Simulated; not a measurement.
# Band gap of SnS2 (P-3m1) from density functionals to GW

Aim: the gap of SnS2 (P-3m1) at several levels of theory on one structure, with the time that each takes.

Calculated with an electronic-structure code; density functionals, hybrids and G0W0, plane waves, PAW.

This is a report of a sequence of runs, with most program output left out.

In doubt: masses and optical values from hybrid runs of this build are listed as unsure (steps 10, 11), which bears on the screening that GW takes from such a start.

### Step 1. The starting structure

Symmetry: P-3m1, No. 164, trigonal system. Conventional cell: a = 3.646 Å, b = 3.646 Å, c = 5.893 Å, α = 90.00°, β = 90.00°, γ = 120.00°. Sn has 6 S at 2.58 Å nearest. Nearest to S lie 3 Sn at 2.58 Å. Farther neighbours and most contacts between anions are not listed.

Structure file:

```cif
data_structure
_symmetry_space_group_name_H-M 'P-3m1'
_symmetry_Int_Tables_number 164
_cell_length_a 3.6456
_cell_length_b 3.6456
_cell_length_c 5.8934
_cell_angle_alpha 90.000
_cell_angle_beta 90.000
_cell_angle_gamma 120.000
_cell_volume 67.83
loop_
_atom_site_label
_atom_site_type_symbol
_atom_site_symmetry_multiplicity
_atom_site_Wyckoff_symbol
_atom_site_fract_x
_atom_site_fract_y
_atom_site_fract_z
_atom_site_occupancy
Sn1 Sn 1 a 0.00000 0.00000 0.00000 1
S1 S 2 d 0.33333 0.66667 0.25224 1
```

Geometry: measured lattice cell, ions relaxed with PBE; the structure entry is the Materials Project's. The runs that relaxed it are not among those shown. The default PAW set here is soft_2. Its files were made with PBE.

### Step 2. LDA on the 12×12×4 mesh

This step: DFT, LDA, plane waves, PAW.

File input.yaml:

```yaml
crystal:
  lattice:
    - [3.6456, 0.0, 0.0]
    - [-1.8228, 3.157182, 0.0]
    - [0.0, 0.0, 5.8934]
  atoms:
    - { symbol: Sn, position: [0.0, 0.0, 0.0] }
    - { symbol: S, position: [0.3333333333, 0.6666666667, 0.252241485] }
    - { symbol: S, position: [0.6666666667, 0.3333333333, 0.747758515] }
kpoints:
  mp_grid: { grid: [12, 12, 4] }
  band_path:
    path:
      - [0.0, 0.0, 0.0]
      - [0.50000001, -2.0e-08, 0.0]
      - [0.33333334, 0.33333331, 0.0]
      - [0.0, 0.0, 0.5]
      - [0.50000001, -2.0e-08, 0.5]
      - [0.33333334, 0.33333331, 0.5]
      - [0.066666668, 0.066666662, 0.0]
      - [0.50000001, -2.0e-08, 0.35]
      - [0.0, 0.4166666667, 0.25]
    npoints: 1
hamiltonian:
  xc: lda
scf:
  occupations: { method: fixed }
  n_extra_bands: 5
output:
  eigenvalues: true
```

Started as:

```console
> dft run input.yaml --threads 3 --pin off --max-ram 92160MiB --backend cuda --events-out ev --progress --plain --runs-dir out --devices 1 --max-vram 13GiB
```

It took 5.5 s on 1 × NVIDIA H100 80GB HBM3 (shared by 6 runs) with 3 threads of AMD EPYC 7R13 (Zen 3), shared host; peak memory 0.89 GiB.

Numbers from this step:

```yaml
gap: 1.193 eV
valence_top_at: k = (0.067, 0.067, 0.000)
conduction_bottom_at: k = (0.500, 0.000, 0.350)
least_direct_gap: 1.683 eV
```

Over mesh and listed points the gap is 1.193 eV, from k = (0.067, 0.067, 0.000) to k = (0.500, 0.000, 0.350). The least direct gap found is 1.683 eV, at k = Γ. On the 12×12×4 mesh alone the same run gives 1.242 eV, so that mesh misses an edge of LDA: 1.242 − 1.193 = +0.049 eV.

### Step 3. PBEsol on the 12×12×4 mesh

This step: DFT, PBEsol, plane waves, PAW.

Changes to input.yaml since step 2:

```diff
@@ -24,3 +24,3 @@
 hamiltonian:
-  xc: lda
+  xc: pbesol
 scf:
@@ -30 +30,5 @@
   eigenvalues: true
+  write_density: true
+  write_potential: true
+  elf: true
+  volumetric_format: npy
```

Elapsed: 4.3 s, on 1 × NVIDIA H100 80GB HBM3 (shared by 6 runs) with 3 threads; peak memory 0.92 GiB; 5.5 s of CPU time.

This step gave:

| Property | Result |
| --- | --- |
| gap | 1.290 eV |
| valence top at | k = (0.067, 0.067, 0.000) |
| conduction bottom at | k = (0.500, 0.000, 0.350) |
| least direct gap | 1.801 eV |

Over mesh and listed points the gap is 1.290 eV, from k = (0.067, 0.067, 0.000) to k = (0.500, 0.000, 0.350). The least direct gap found is 1.801 eV, at k = (0.000, 0.417, 0.250). On the 12×12×4 mesh alone the same run gives 1.335 eV, so that mesh misses an edge of PBEsol: 1.335 − 1.290 = +0.045 eV. PBEsol against LDA: 1.290 − 1.193 = +0.097 eV, with the same mesh, files and cutoff, and both edges at the same k points.

### Step 4. PBE on the 12×12×4 mesh

Levels along a band path and on the mesh show where this functional puts the band edges.

This step: DFT, PBE, plane waves, PAW.

input.yaml, the sections that differ from step 3:

```yaml
kpoints:
  mp_grid: { grid: [12, 12, 4] }
  band_path:
    path:
      - [[0.0, 0.0, 0.0], [0.50000001, -2.0e-08, 0.0], [0.33333334, 0.33333331, 0.0], [0.0, 0.0, 0.0], [0.0, 0.0, 0.5], [0.50000001, -2.0e-08, 0.5], [0.33333334, 0.33333331, 0.5], [0.0, 0.0, 0.5]]
      - [[0.50000001, -2.0e-08, 0.5], [0.50000001, -2.0e-08, 0.0]]
      - [[0.33333334, 0.33333331, 0.5], [0.33333334, 0.33333331, 0.0]]
    npoints: 10
hamiltonian:
  xc: pbe
scf:
  occupations: { method: fermi_dirac, width: 0.02 }
  n_extra_bands: 5
# crystal, output: as in step 3
```

Elapsed: 8.5 s, on 1 × NVIDIA H100 80GB HBM3 (shared by 6 runs) with 3 threads; peak memory 0.92 GiB.

This step gave:

```yaml
gap: 1.382 eV
valence_top_at: k = (0.067, 0.067, 0.000)
conduction_bottom_at: k = (0.500, 0.000, 0.350)
least_direct_gap: 1.885 eV
```

Over mesh and path the gap is 1.382 eV, from k = (0.067, 0.067, 0.000) to k = (0.500, 0.000, 0.350). The least direct gap found is 1.885 eV, at k = (0.000, 0.417, 0.250). On the 12×12×4 mesh alone the same run gives 1.427 eV, so that mesh misses an edge of PBE: 1.427 − 1.382 = +0.045 eV. PBE against PBEsol: 1.382 − 1.290 = +0.092 eV, with the same mesh, files and cutoff, and both edges at the same k points.

### Step 5. PBE+SOC on the 12×12×4 mesh

This run has two-component orbitals with spin-orbit coupling.

This step: DFT, PBE with spin-orbit coupling, plane waves, PAW.

input.yaml, the sections that differ from step 4:

```yaml
kpoints:
  mp_grid: { grid: [12, 12, 4] }
  band_path:
    path:
      - [0.0, 0.0, 0.0]
      - [0.50000001, -2.0e-08, 0.0]
      - [0.33333334, 0.33333331, 0.0]
      - [0.0, 0.0, 0.5]
      - [0.50000001, -2.0e-08, 0.5]
      - [0.33333334, 0.33333331, 0.5]
      - [0.066666668, 0.066666662, 0.0]
      - [0.50000001, -2.0e-08, 0.35]
      - [0.0, 0.4166666667, 0.25]
    npoints: 1
scf:
  occupations: { method: fixed }
  n_extra_bands: 10
magnetization:
  noncollinear: true
  spin_orbit: true
output:
  eigenvalues: true
# crystal, hamiltonian: as in step 4
```

Wall time 14 s (1 × NVIDIA H100 80GB HBM3 (shared by 6 runs) with 3 threads); peak memory 0.95 GiB; 32 s of CPU time.

Numbers from this step:

| Item | Value |
| --- | --- |
| gap | 1.382 eV |
| valence top at | k = (0.067, 0.067, 0.000) |
| conduction bottom at | k = (0.500, 0.000, 0.350) |
| least direct gap | 1.887 eV |

Over mesh and listed points the gap is 1.382 eV, from k = (0.067, 0.067, 0.000) to k = (0.500, 0.000, 0.350). The least direct gap found is 1.887 eV, at k = (0.000, 0.417, 0.250). On the 12×12×4 mesh alone the same run gives 1.428 eV, so that mesh misses an edge of PBE+SOC: 1.428 − 1.382 = +0.046 eV. PBE+SOC against PBE: 1.382 − 1.382 = +0.000 eV, with the same mesh, set of files (read in its fully relativistic form for the spin-orbit run) and cutoff, and both edges at the same k points. The spin-orbit run sees mesh and listed points alone, so its gap is an upper bound: the coupling can move an edge off these points, and the change over the zone, its sign included where it is small, is not known.

### Step 6. HSE06 on the 6×6×4 mesh

HSE06 mixes in a quarter of exact exchange at short range.

This step: DFT, HSE06, plane waves, PAW.

Changes to input.yaml since step 5:

```diff
@@ -10,3 +10,3 @@
 kpoints:
-  mp_grid: { grid: [12, 12, 4] }
+  mp_grid: { grid: [6, 6, 4] }
   band_path:
@@ -24,9 +24,6 @@
 hamiltonian:
-  xc: pbe
+  xc: hse06
 scf:
   occupations: { method: fixed }
-  n_extra_bands: 10
-magnetization:
-  noncollinear: true
-  spin_orbit: true
+  n_extra_bands: 5
 output:
```

Run time: 35 s. Hardware: 1 × NVIDIA H100 80GB HBM3 (shared by 6 runs) with 3 threads; peak memory 1.2 GiB; 41 s of CPU time.

Numbers from this step:

* gap: 2.243 eV
* valence top at: k = (0.067, 0.067, 0.000)
* conduction bottom at: k = (0.500, 0.000, 0.350)
* least direct gap: 2.729 eV
* exact-exchange fraction: 0.25

Over mesh and listed points the gap is 2.243 eV, from k = (0.067, 0.067, 0.000) to k = (0.500, 0.000, 0.350). The least direct gap found is 2.729 eV, at k = (0.000, 0.417, 0.250). On the 6×6×4 mesh alone the same run gives 2.321 eV, so that mesh misses an edge of HSE06: 2.321 − 2.243 = +0.078 eV. HSE06 against PBE: 2.243 − 1.382 = +0.861 eV. The runs also differ in mesh (12×12×4 and 6×6×4), so how much of this comes from the functional alone is not known.

### Step 7. PBE0 on the 6×6×4 mesh

PBE0 mixes in a quarter of exact exchange at all distances.

This step: DFT, PBE0, plane waves, PAW.

Changes to input.yaml since step 6:

```diff
@@ -24,3 +24,3 @@
 hamiltonian:
-  xc: hse06
+  xc: pbe0
 scf:
@@ -30 +30,5 @@
   eigenvalues: true
+  write_density: true
+  write_potential: true
+  elf: true
+  volumetric_format: npy
```

It took 21 s on 1 × NVIDIA H100 80GB HBM3 (shared by 6 runs) with 3 threads; peak memory 1.2 GiB; 25 s of CPU time.

Numbers from this step:

* gap: 2.936 eV
* valence top at: k = (0.067, 0.067, 0.000)
* conduction bottom at: k = (0.500, 0.000, 0.350)
* least direct gap: 3.429 eV
* exact-exchange fraction: 0.25

Over mesh and listed points the gap is 2.936 eV, from k = (0.067, 0.067, 0.000) to k = (0.500, 0.000, 0.350). The least direct gap found is 3.429 eV, at k = (0.000, 0.417, 0.250). On the 6×6×4 mesh alone the same run gives 3.020 eV, so that mesh misses an edge of PBE0: 3.020 − 2.936 = +0.084 eV. PBE0 against HSE06: 2.936 − 2.243 = +0.693 eV, with the same mesh, files and cutoff, and both edges at the same k points.

### Step 8. DDH-PBE0 on the 6×6×4 mesh

The input asks for a share of exact exchange of one over the crystal's ε∞, which the program works out first.

This step: DFT, dielectric-dependent PBE0 (fraction 1/eps_inf of PBE), plane waves, PAW.

Changes to input.yaml since step 7:

```diff
@@ -9,2 +9,3 @@
     - { symbol: S, position: [0.6666666667, 0.3333333333, 0.747758515] }
+  host: atoms
 kpoints:
@@ -24,3 +25,6 @@
 hamiltonian:
-  xc: pbe0
+  xc:
+    exchange: pbe
+    correlation: pbe
+    exx: { coeff: inverse_dielectric }
 scf:
@@ -30,5 +34 @@
   eigenvalues: true
-  write_density: true
-  write_potential: true
-  elf: true
-  volumetric_format: npy
```

Elapsed: 45 s, on 1 × NVIDIA H100 80GB HBM3 (shared by 6 runs) with 3 threads; peak memory 2 GiB.

Numbers from this step:

| Item | Value |
| --- | --- |
| gap | 2.157 eV |
| valence top at | k = (0.067, 0.067, 0.000) |
| conduction bottom at | k = (0.500, 0.000, 0.350) |
| least direct gap | 2.657 eV |
| exact-exchange fraction | 0.1277 |

Over mesh and listed points the gap is 2.157 eV, from k = (0.067, 0.067, 0.000) to k = (0.500, 0.000, 0.350). The least direct gap found is 2.657 eV, at k = (0.000, 0.417, 0.250). On the 6×6×4 mesh alone the same run gives 2.236 eV, so that mesh misses an edge of DDH-PBE0: 2.236 − 2.157 = +0.079 eV. DDH-PBE0 against PBE0: 2.157 − 2.936 = −0.779 eV, with the same mesh, files and cutoff, and both edges at the same k points.

### Step 9. G0W0@PBE, 6×6×4 mesh, 435 empty bands, screening to 200 eV

G0W0 replaces the xc potential by a self-energy built once from the orbitals of the start. Levels are corrected in the window of bands that the input names, at points of the mesh.

This step: G0W0 on PBE, plane waves, PAW.

File input.yaml:

```yaml
crystal:
  lattice:
    - [3.6456, 0.0, 0.0]
    - [-1.8228, 3.157182, 0.0]
    - [0.0, 0.0, 5.8934]
  atoms:
    - { symbol: Sn, position: [0.0, 0.0, 0.0] }
    - { symbol: S, position: [0.3333333333, 0.6666666667, 0.252241485] }
    - { symbol: S, position: [0.6666666667, 0.3333333333, 0.747758515] }
kpoints:
  mp_grid: { grid: [6, 6, 4] }
hamiltonian:
  xc: pbe
scf:
  occupations: { method: fixed }
gw:
  n_empty_bands: 435
  ecut_chi: 200.0
  qp_bands: [v2, c2]
  qp_kpoints: band_edges
  screening: { model: contour_deformation }
```

It took 60 s on 1 × NVIDIA H100 80GB HBM3 (shared by 6 runs) with 3 threads; peak memory 2.1 GiB; 94 s of CPU time.

Numbers from this step:

* bands summed: 448
* RPA ε∞ on this mesh (eigenvalues): 6.072, 8.590, 8.590
* plane waves in the screening matrix: 415
* G0W0 gap over the corrected points: 2.251 eV
* k of the valence top: 0, 0, 0
* k of the conduction bottom: 0, -0.5, 0.25
* starting gap on the mesh: 1.453 eV
* Z at the valence top: 0.7337
* Z at the conduction bottom: 0.7717
* least direct G0W0 gap over the corrected points: 2.650 eV

Over 21 of 24 irreducible mesh points the G0W0 gap is 2.251 eV, from k = Γ to k = (0.000, -0.500, 0.250). The PBE gap of this run on the mesh is 1.453 eV. The two states that bound the G0W0 gap lie that far apart at the start, so the correction of the gap is 2.251 − 1.453 = +0.798 eV.

### Step 10. G0W0@HSE06, 6×6×4 mesh, 202 empty bands, screening to 120 eV

This step: G0W0 on HSE06, plane waves, PAW.

Changes to input.yaml since step 9:

```diff
@@ -12,3 +12,3 @@
 hamiltonian:
-  xc: pbe
+  xc: hse06
 scf:
@@ -16,4 +16,4 @@
 gw:
-  n_empty_bands: 435
-  ecut_chi: 200.0
+  n_empty_bands: 202
+  ecut_chi: 120
   qp_bands: [v2, c2]
```

Elapsed: 56 s, on 1 × NVIDIA H100 80GB HBM3 (shared by 6 runs) with 3 threads; peak memory 1.6 GiB.

This step gave:

```
bands summed                                    : 215
RPA ε∞ on this mesh (eigenvalues)               : 4.692, 6.546, 6.546
plane waves in the screening matrix             : 197
G0W0 gap over the corrected points              : 2.672 eV
k of the valence top                            : 0, 0, 0
k of the conduction bottom                      : 0, -0.5, 0.25
starting gap on the mesh                        : 2.321 eV
Z at the valence top                            : 0.7689
Z at the conduction bottom                      : 0.8041
least direct G0W0 gap over the corrected points : 3.081 eV
```

Over 21 of 24 irreducible mesh points the G0W0 gap is 2.672 eV, from k = Γ to k = (0.000, -0.500, 0.250). The HSE06 gap of this run on the mesh is 2.321 eV. The two states that bound the G0W0 gap lie that far apart at the start, so the correction of the gap is 2.672 − 2.321 = +0.351 eV. G0W0@HSE06 against G0W0@PBE with 215 bands (a further run, in the table below): 2.672 − 2.252 = +0.420 eV, with the same mesh, files and cutoffs, and both edges at the same k points.

### Step 11. G0W0@PBE0, 6×6×4 mesh, 202 empty bands, screening to 120 eV

This step: G0W0 on PBE0, plane waves, PAW.

Changes to input.yaml since step 10:

```diff
@@ -12,3 +12,3 @@
 hamiltonian:
-  xc: hse06
+  xc: pbe0
 scf:
```

The job ended after 44 s (1 × NVIDIA H100 80GB HBM3 (shared by 6 runs) with 3 threads; peak memory 1.6 GiB).

Numbers from this step:

| Quantity | Value |
| --- | --- |
| bands summed | 215 |
| RPA ε∞ on this mesh (eigenvalues) | 4.294, 5.883, 5.883 |
| plane waves in the screening matrix | 197 |
| G0W0 gap over the corrected points | 2.852 eV |
| k of the valence top | 0, 0.1667, -0.25 |
| k of the conduction bottom | 0, -0.5, 0.25 |
| starting gap on the mesh | 3.020 eV |
| Z at the valence top | 0.7882 |
| Z at the conduction bottom | 0.8180 |
| least direct G0W0 gap over the corrected points | 3.261 eV |

Over 21 of 24 irreducible mesh points the G0W0 gap is 2.852 eV, from k = (0.000, 0.167, -0.250) to k = (0.000, -0.500, 0.250). The PBE0 gap of this run on the mesh is 3.020 eV. Other states bound it: the two that bound the G0W0 gap lie 3.035 eV apart in PBE0, so state for state the correction is 2.852 − 3.035 = −0.183 eV, while gap against gap it is 2.852 − 3.020 = −0.168 eV. G0W0@PBE0 against G0W0@HSE06 with 215 bands: 2.852 − 2.672 = +0.180 eV. Mesh, set of files and cutoffs are the same, but the valence top lies at another k point, so this need not be the shift of one pair of states. The program's warnings for this run: coarse exchange mesh.

(Part 1 of 2 ends here.)

[Paths, hosts, dates, memory and timing lines, banners, echoed tables and standing remarks are left out of the program output.]

[Logs are printed without paths, hosts, clocks, repeated set-up lines and the standing remarks that a program may print on its own settings, such as how far it seeks lower states.]

[Runs of the session that timed out or met a known fault of the program may be left out.]

[Cells called generated may have been cut or substituted from an entry of the Crystallography Open Database or the Materials Project.]

[Hosts, paths, dates, database ids (printed as entryN), source tags and the programs' standing remarks are cut or masked in the printed files.]

[Where an RPA ε∞ is given, it is that of the G0W0 mesh and is not shown converged in it. Names of k-points follow the symmetry that the program found, which can be lower than the space group named. Band edges on a path are those of the sampled points; other points can move an edge, and change direct to indirect where valleys lie close.]

[Hybrid gaps are those of their k-mesh and are not shown converged in it.]
